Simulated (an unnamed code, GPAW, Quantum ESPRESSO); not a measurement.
# Angle-resolved view of the (001) face of PtTe (12-atom slab), part 2 of 9

How far below the vacuum do the levels of the (001) face of PtTe (12-atom slab) lie, and where along the normal do they sit?

What experiments report for this system:
- Band energy, surface band crossing at M-bar relative to Fermi level: -1.4 eV (ARPES, 11 eV laser, curvature analysis; crystal cleaved in vacuum; 7 K; very weak surface-band feature, read from a curvature plot and assigned by comparison with theory). “Electronic and topological properties of the van der Waals layered superconductor PtTe”, 2022, arxiv:2203.06655.

unnamed code, Quantum ESPRESSO 7.5 and GPAW 26.7.0; DFT, LDA, plane-wave PAW, default files, scalar-relativistic (the session's first sound run).

So far, work function, upper face (eV): step 3 (relaxing the atoms) 4.73.

### 4. Bands by layer

The main run: bands along the zone's path, each state's share in the top and middle regions, the DOS and the planar potential.

input.yaml

```yaml
crystal:
  lattice:
    - [3.9631322524, 0.0, 0.0]
    - [-1.9815661262, 3.4321732092, 0.0]
    - [0.0, 0.0, 30.2387546431]
  atoms:
    - { symbol: Te, position: [0.6666666667, 0.3333333333, 0.7790507022] }
    - { symbol: Pt, position: [0.3333333333, 0.6666666667, 0.7397940584] }
    - { symbol: Pt, position: [0.0, 0.0, 0.6924693232] }
    - { symbol: Te, position: [0.6666666667, 0.3333333333, 0.6525296804] }
    - { symbol: Te, position: [0.3333333333, 0.6666666667, 0.564762715] }
    - { symbol: Pt, position: [0.0, 0.0, 0.524451229] }
    - { symbol: Pt, position: [0.6666666667, 0.3333333333, 0.475548771] }
    - { symbol: Te, position: [0.3333333333, 0.6666666667, 0.435237285] }
    - { symbol: Te, position: [0.0, 0.0, 0.3474703196] }
    - { symbol: Pt, position: [0.6666666667, 0.3333333333, 0.3075306768] }
    - { symbol: Pt, position: [0.3333333333, 0.6666666667, 0.2602059416] }
    - { symbol: Te, position: [0.0, 0.0, 0.2209492978] }
kpoints:
  mp_grid: { grid: [12, 12, 1] }
scf:
  occupations: { method: fermi_dirac, width: 0.02 }
  n_extra_bands: 15
hamiltonian:
  xc: lda
  pseudopotentials: { kind: paw }
output:
  forces: true
  write_potential: true
  volumetric_format: []
  dos:
    projected: true
    de: 0.05
    e_range: [-30, 12]
    method: { smearing: { sigma: 0.12, scheme: gaussian } }
  eigenstates:
    kpoints:
      - [0.33333333, 0.33333333, 0.0]
      - [0.3125, 0.3125, 0.0]
      - [0.29166667, 0.29166667, 0.0]
      - [0.27083333, 0.27083333, 0.0]
      - [0.25, 0.25, 0.0]
      - [0.22916667, 0.22916667, 0.0]
      # [... 30 more points ...]
      - [0.375, 0.25, 0.0]
      - [0.35416667, 0.29166667, 0.0]
    e_range: [-8.0, 6.0]
    unfold:
      supercell_matrix: [[1, 0, 0], [0, 1, 0], [0, 0, 1]]
      layers:
        axis: 3
        edges: [0.088668, 0.283868, 0.43708, 0.56292, 0.71613, 0.911331]
```

Run with:

```
dft run input.yaml --threads 4 --pin off --max-ram 14336MiB --backend cpu --events-out ev --progress --plain --runs-dir out
```

Numbers of over 12 decimals in the logs are rounded to 6 here.

The log of the run:

```text
[...]
Crystal: 12 atoms, lattice volume = 411.312 Å³
Basis set: ecut = 420 eV, 8141 PW (Γ)
Bands: 117, of which v1, the nominal top of the filled ones, is band 102 counted from 1 (101 counted from 0)
Symmetry: 12 space group operations
[...]
k-points: 19 of 144
[...]
SCF iter   1: F=—  HF=-114436.793162 eV  |F-HF|=—  |Δ(HF+E_count)|=         —  Δρ=5.43e-3  dr2=7.53e-2  ethr=1.77e-3  ⟨swp⟩=8.2  Hψ=8976  notcnv=0  defer=8
[...]
SCF iter   7: F=-114436.765767 eV  HF=-114436.765767 eV  |F-HF|=7.17e-9  |Δ(HF+E_count)|=   2.39e-7  Δρ=3.28e-6  dr2=4.53e-8  ethr=4.90e-11  ⟨swp⟩=18.1  Hψ=17985  notcnv=0
SCF 1 converged in 7 iterations: F = -114436.765767 eV  dr2 = 4.53e-8
[...]
SCF converged after 7 iterations
Free energy (F): -114436.765767 eV
[...]
Internal energy: -114436.761065 eV  (E = F + TS)
E sigma→0 (E₀):  -114436.763416 eV
Entropy (-TS):   -0.004702 eV (-0.392 meV/atom)
Fermi energy:    7.771346 eV
[...]
--- Forces (eV/Å), atoms counted from 1 ---
  atom   1  Te     0.00000000     0.00000000     0.07581700
  atom   2  Pt     0.00000000     0.00000000    -0.05598304
  atom   3  Pt     0.00000000    -0.00000000     0.07960332
  atom   4  Te    -0.00000000     0.00000000    -0.14710133
  atom   5  Te     0.00000000    -0.00000000    -0.11192133
  atom   6  Pt     0.00000000     0.00000000    -0.34727542
  atom   7  Pt    -0.00000000     0.00000000     0.34727542
  atom   8  Te     0.00000000     0.00000000     0.11192133
  atom   9  Te     0.00000000     0.00000000     0.14710133
  atom  10  Pt     0.00000000     0.00000000    -0.07960332
  atom  11  Pt     0.00000000    -0.00000000     0.05598304
  atom  12  Te     0.00000000    -0.00000000    -0.07581700
  max |Σ_I F_I| component: 2.26e-17 eV/Å
--- Band table (eV; the first three rows and the last of 19) ---
  k-point 0: bands = [... 98 lower, 8.7391, 8.7391, 9.0042, 9.0042, 9.2418, 9.9607, 9.9607, 10.0453, ... 11 higher]
  k-point 1: bands = [... 98 lower, 8.4699, 8.6236, 8.6357, 8.9249, 9.4646, 9.5204, 9.9079, 9.9860, ... 11 higher]
  k-point 2: bands = [... 98 lower, 8.0315, 8.3325, 8.5765, 8.6742, 8.8436, 9.2207, 9.4359, 9.7265, ... 11 higher]
  k-point 18: bands = [... 98 lower, 6.4713, 6.6803, 6.6803, 6.7452, 7.0501, 7.0501, 7.0775, 9.0639, ... 11 higher]
```

Elapsed: 59 s, on 4 threads of Arm Neoverse V1, shared host; peak memory 1.9 GiB; 3.9 min of CPU time.

This step gave:

| Item | Value |
| --- | --- |
| free energy | -114436.7658 eV |
| energy at zero smearing | -114436.7634 eV |
| smearing term TS | 0.004702 eV |
| Fermi energy | 7.771 eV |
| DOS at the Fermi level | 4.649 states/eV/cell |
| work function, upper face | 4.794 eV |
| work function, lower face | 4.794 eV |

A(k,E), total over k along the path and E. Zero: Fermi level.

Values in eV⁻¹, 12 rows by 16 columns, each cell a mean:
```
 0.5  1.8  2.3  3.4  3.1  3.2  4.2  4.0  3.5  3.6  3.0  3.3  3.4  3.2  1.5  0.6
 3.6  2.4  2.1  1.9  1.6  1.2  1.3  1.2  1.2  1.5  2.4  2.0  2.0  1.3  2.1  3.4
 1.4  1.5  1.8  1.8  2.6  4.6  5.9  5.4  4.1  3.7  3.3  3.3  3.1  2.4  1.8  1.5
 2.6  2.4  2.1  2.9  4.1  3.9  4.0  3.8  4.0  2.4  1.9  1.4  1.4  2.2  2.6  2.6
 0.4  1.4  2.3  3.3  4.0  4.2  3.6  4.0  4.2  4.7  2.5  1.8  1.3  1.1  0.5  0.4
 5.3  3.8  4.0  4.1  2.6  2.6  1.6  2.0  2.6  3.0  4.6  3.6  3.0  3.2  4.6  5.5
 6.8  8.0  7.6  6.8  9.0  8.1  8.5  8.3  8.4  8.0  7.3  8.1  7.7  7.7  7.4  6.7
 8.7  7.9  7.2  6.2  3.3  4.9  5.4  5.3  4.1  3.8  4.9  8.4 11.2 10.8 10.3  8.9
 6.3  7.5  7.5  6.9  6.4  2.7  1.9  2.1  4.0  8.0 10.3  8.7  7.1  6.1  4.9  6.2
 8.0  7.3  7.6  7.9  8.3 10.3 10.4 10.4  9.6  7.0  5.5  4.8  5.2  6.5  7.8  8.0
 5.3  4.9  4.3  4.5  4.4  3.9  3.9  3.9  4.1  4.7  4.7  4.4  4.2  4.8  5.2  5.2
 0.2  0.3  0.3  0.2  0.2  0.3  0.6  0.5  0.3  0.2  0.4  1.1  1.3  0.7  0.3  0.2
```
Columns: k along the path (Å⁻¹) from 0 to 2.50; rows upwards: E (eV) from -7.7 to 5.21.

A(k,E), top over k along the path and E. Zero: Fermi level.

Ten even steps from '0' (0.02 eV⁻¹) to '9' (2.49 eV⁻¹), each cell a mean:
```
000124554222222233211111121000
011100001123332223212222210110
210111100000000000121111100112
333211121101110011211110000133
000000001145554332112222221100
000000013442223422112222221000
222111233212322221110000002222
000122222244334332100000000000
000111223211111223321110000000
111112331111111111332111122211
643233201211111221233333323346
345555555444444444434566444433
555542355555555555555543465555
666555410011221001234689998666
542344334554345553223434445655
556555542000000013798765433345
224654455432112355443444443322
664456666689998754433334446666
654322235666666665432211112356
012223321111111112332233333210
000000000000000000001111110000
000000000000000000000000000000
```
Columns: k along the path (Å⁻¹) from 0 to 2.50; rows upwards: E (eV) from -7.7 to 5.21.

A(k,E), middle over k along the path and E. Zero: Fermi level.

Values in eV⁻¹, 12 rows by 16 columns, each cell a mean:
```
0.13 0.36 0.34 0.38 0.39 0.39 0.62 0.58 0.42 0.59 0.64 0.69 0.68 0.68 0.26 0.16
0.77 0.50 0.41 0.39 0.46 0.42 0.31 0.37 0.42 0.31 0.47 0.48 0.48 0.35 0.55 0.73
0.19 0.30 0.58 0.57 0.59 0.76 1.02 0.91 0.74 0.77 0.65 0.60 0.56 0.42 0.28 0.20
0.74 0.64 0.45 0.57 0.76 0.81 0.74 0.77 0.83 0.60 0.51 0.35 0.36 0.52 0.68 0.73
0.13 0.34 0.46 0.78 0.83 0.79 0.71 0.74 0.80 0.97 0.51 0.35 0.31 0.28 0.13 0.11
1.35 1.03 1.01 0.95 0.60 0.50 0.28 0.36 0.51 0.75 1.13 0.84 0.66 0.59 1.08 1.40
2.20 2.37 2.29 2.03 2.61 2.53 2.64 2.58 2.57 2.32 2.17 2.34 2.23 2.45 2.38 2.15
2.29 2.10 2.10 1.66 0.94 1.44 1.58 1.56 1.22 1.08 1.46 2.59 3.42 3.02 2.69 2.39
1.83 2.15 2.04 2.01 1.99 0.95 0.69 0.73 1.37 2.33 2.73 2.22 1.76 1.69 1.46 1.76
2.03 1.78 1.95 2.13 2.30 3.14 3.22 3.23 2.83 1.93 1.56 1.31 1.38 1.66 2.01 2.07
1.21 1.20 1.08 1.12 1.01 0.67 0.58 0.60 0.74 1.10 1.14 1.10 1.08 1.17 1.22 1.17
0.05 0.06 0.07 0.06 0.06 0.09 0.15 0.13 0.07 0.06 0.10 0.23 0.25 0.14 0.07 0.05
```
Columns: k along the path (Å⁻¹) from 0 to 2.50; rows upwards: E (eV) from -7.7 to 5.21.

Peaks of A(k,E) at the labelled points: for each region the eleven nearest the zero at most, each over 6 % of that point's highest, and the highest may be left out; weight and spread sum the levels within three half widths or 0.3 eV, so near peaks share levels. Peaks of the spectral function, the first 40 of 99 rows:

```
point  weight on  E (eV)  A (1/eV)  weight near the peak  rms spread of levels (eV)
    K      total   -3.58     12.73                     7                      0.156
    K      total   -3.48        14                     6                      0.093
    K      total   -2.86     11.23                     4                      0.147
    K      total   -2.56     14.57                     6                      0.115
    K      total   -2.34     14.72                     8                      0.184
    K      total   -2.08     12.81                     6                      0.132
    K      total    -1.3     12.85                     6                      0.126
    K      total   -1.08     12.61                     6                      0.126
    K      total   -0.72     12.55                     3                      0.013
    K      total    1.44     8.971                     3                      0.068
    K      total    3.02     8.184                     2                          0
    K        top    -3.6     2.695                 1.018                        0.1
    K        top   -2.86     1.601                 0.797                       0.17
    K        top   -2.56     3.097                 1.101                      0.111
    K        top   -2.34     2.186                 1.499                      0.196
    K        top    -2.1     2.014                 0.859                      0.126
    K        top    -1.3     2.208                 1.172                      0.115
    K        top   -1.08     2.893                 1.172                      0.115
    K        top   -0.72     1.701                 0.385                      0.011
    K        top    1.44     1.987                 0.506                      0.024
    K        top    3.02     2.238                 0.554                          0
    K        top    3.64     0.761                 0.535                      0.126
    K     middle   -3.86     3.867                 1.472                      0.131
    K     middle    -3.6     3.251                 2.665                       0.21
    K     middle   -3.38     5.465                 1.827                      0.104
    K     middle   -2.86     3.497                 1.017                      0.086
    K     middle   -2.34     4.886                 1.598                       0.13
    K     middle   -2.06     4.413                  2.18                      0.141
    K     middle    -1.3     4.393                 1.396                      0.099
    K     middle    -1.1     1.898                 1.396                      0.099
    K     middle   -0.72     4.071                 1.012                      0.013
    K     middle     1.3     3.181                 0.861                      0.043
    K     middle    3.02     0.979                 0.233                          0
    Γ      total    -1.9     25.49                     9                      0.102
    Γ      total    -1.7     14.88                     9                      0.102
    Γ      total    -1.3     5.074                     1                          0
    Γ      total   -0.64     4.338                     1                          0
    Γ      total    0.28     4.499                     1                          0
    Γ      total    0.74     9.238                     4                      0.119
    Γ      total    0.96     9.688                     6                      0.205
```

The DOS has structure finer than the step of the table below, so its rows give means over 1 eV, whole bins alone (the curve runs from -15.2 to 4.92 eV). Peaks (eV: height): total -11.7: 11.9, -5.1: 17.6, -2.5: 20.2, -1.8: 24.0; Pt 5d -5.1: 11.5, -2.5: 16.8, -1.9: 19.3; Te 5p -6.1: 4.53, -5.1: 5.26, -0.7: 5.01, -0.2: 4.53; Te 5s -11.7: 9.85; Pt 6s -6.4: 3.09, 3.0: 1.78, 4.3: 1.69, 4.7: 2.53.

* holds the states left over by the projection beside any projected weight of its own. The DOS by E, zero at the Fermi level; means over each step; values in states/eV/cell:

```
E (eV)    total   Pt 5d   Te 5p    Te 5s    Pt 6s   Pt 6p*    Te 4d
   -14  0.00668  2.1e-5  6.2e-5  0.00434  0.00224        0   1.2e-8
   -13     1.75  0.0359  0.0580     1.21    0.432  0.00307   3.2e-5
   -12     8.48   0.637   0.245     6.84    0.724   0.0346   3.5e-4
   -11     1.76   0.203  0.0227     1.49   0.0412  0.00718   6.3e-5
   -10        0       0       0        0        0        0        0
    -9        0       0       0        0        0        0        0
    -8        0       0       0        0        0        0        0
    -7     1.60   0.273   0.750   0.0525    0.511   0.0158   7.1e-4
    -6     10.0    4.18    3.95    0.310     1.51   0.0734  0.00444
    -5     15.1    9.99    4.26    0.220    0.513    0.118  0.00730
    -4     14.4    9.93    3.47    0.324    0.484    0.202  0.00598
    -3     13.0    9.76    2.61    0.221    0.248    0.191  0.00435
    -2     18.6    14.8    2.66    0.299    0.541    0.281  0.00515
    -1     8.16    3.29    4.06    0.163    0.318    0.333  0.00132
     0     5.53    1.52    3.43    0.105    0.144    0.329   7.0e-4
     1     3.98    1.22    2.35    0.102    0.104    0.206   6.2e-4
     2     5.98    2.09    3.00    0.144    0.429    0.318  0.00159
     3     4.74   0.789    1.82    0.129     1.32    0.684  0.00135
     4     3.19   0.289   0.745   0.0901     1.13    0.941   9.7e-4
```

Sums over each group's atoms; a table of it gives point samples, which can step over narrow peaks. The DOS of the group by E, zero at the Fermi level; 7 of 14 lines; values in states/eV:

```
E (eV)  other layers: Te 5p  other layers: Pt 5d  middle: Pt 5d  layer 3: Pt 5d  layer 2: Pt 5d  other layers: Te 5s  layer 1: Te 5p
   -14                    0                    0              0               0               0                    0               0
   -13               0.0471              0.00776         0.0103         0.00655         0.00122                 1.09         0.00393
   -12                0.242                0.215          0.181           0.121          0.0942                 6.02          0.0361
   -11               2.6e-4              0.00160        0.00116          6.8e-4          9.2e-4               0.0240          3.0e-5
   -10                    0                    0              0               0               0                    0               0
    -9                    0                    0              0               0               0                    0               0
    -8                    0                    0              0               0               0                    0               0
    -7               0.0247              0.00296        0.00198         0.00170         0.00126              0.00110         0.00342
    -6                 3.64                 1.48           1.23           0.764           0.720                0.255           0.586
    -5                 4.06                 3.74           3.57            1.75            1.99                0.153           0.844
    -4                 2.95                 3.02           3.48            1.48            1.54                0.244           0.595
    -3                 1.83                 2.56           2.65            1.34            1.22                0.184           0.375
    -2                 2.07                 4.99           5.35            2.62            2.37                0.221           0.375
    -1                 2.88                0.856          0.812           0.387           0.469                0.107           0.728
     0                 2.75                0.492          0.456           0.236           0.255               0.0848           0.586
     1                 1.79                0.327          0.375           0.144           0.183               0.0758           0.414
     2                 2.73                0.743          0.703           0.368           0.375               0.0850           0.542
     3                 1.55                0.286          0.175           0.143           0.143                0.131           0.339
     4                0.495               0.0747         0.0855          0.0438          0.0309               0.0559          0.0981
```

This run's widths, added to any smearing of the DOS itself: Gaussian 0.1 eV, Lorentzian 0.1 eV plus 0.05 an eV of depth. Intensity against binding energy, zero at the Fermi level; values in % of the maximum within 13 eV:

```
binding energy (eV)  21.2 eV  100 eV  150 eV  1486.7 eV  8047.8 eV
                 -1     1.06    1.06    1.28       1.05       1.12
                  0     10.1    9.31    14.8       9.63       11.0
                  1     27.2    26.3    36.6       25.9       28.2
                  2     89.5    89.6    88.9       89.2       88.6
                  3     56.5    56.6    59.0       55.8       56.0
                  4     62.9    62.8    68.4       62.3       63.7
                  5     66.2    66.7    73.6       64.6       66.0
                  6     32.1    32.1    41.9       31.9       35.7
                  7     5.13    5.17    7.64       5.35       6.48
                  8     1.47    1.66    2.40       1.66       2.02
                  9    0.786    1.14    1.98       1.14       1.58
                 10    0.503    1.38    3.13       1.37       2.31
                 11    0.356    5.14    13.9       5.02       9.75
                 12        -    13.4    38.9       13.5       27.8
                 13        -    3.39    10.5       3.94       8.54
                 14        -   0.895    2.47      0.983       1.96
                 15        -   0.442    1.09      0.464      0.848
```

[end of part 2 of 9]

[Logs are printed without paths, hosts, clocks, repeated set-up lines and the standing remarks that a program may print on its own settings, such as how far it seeks lower states.]

[Hosts, paths, dates, database ids (printed as entryN), source tags and the programs' standing remarks are cut or masked in the printed files.]

[Maps of the electrostatic potential energy from the unnamed code leave out the sawtooth potential of an applied field or a dipole correction, so their vacuum need not be flat; work functions include it.]
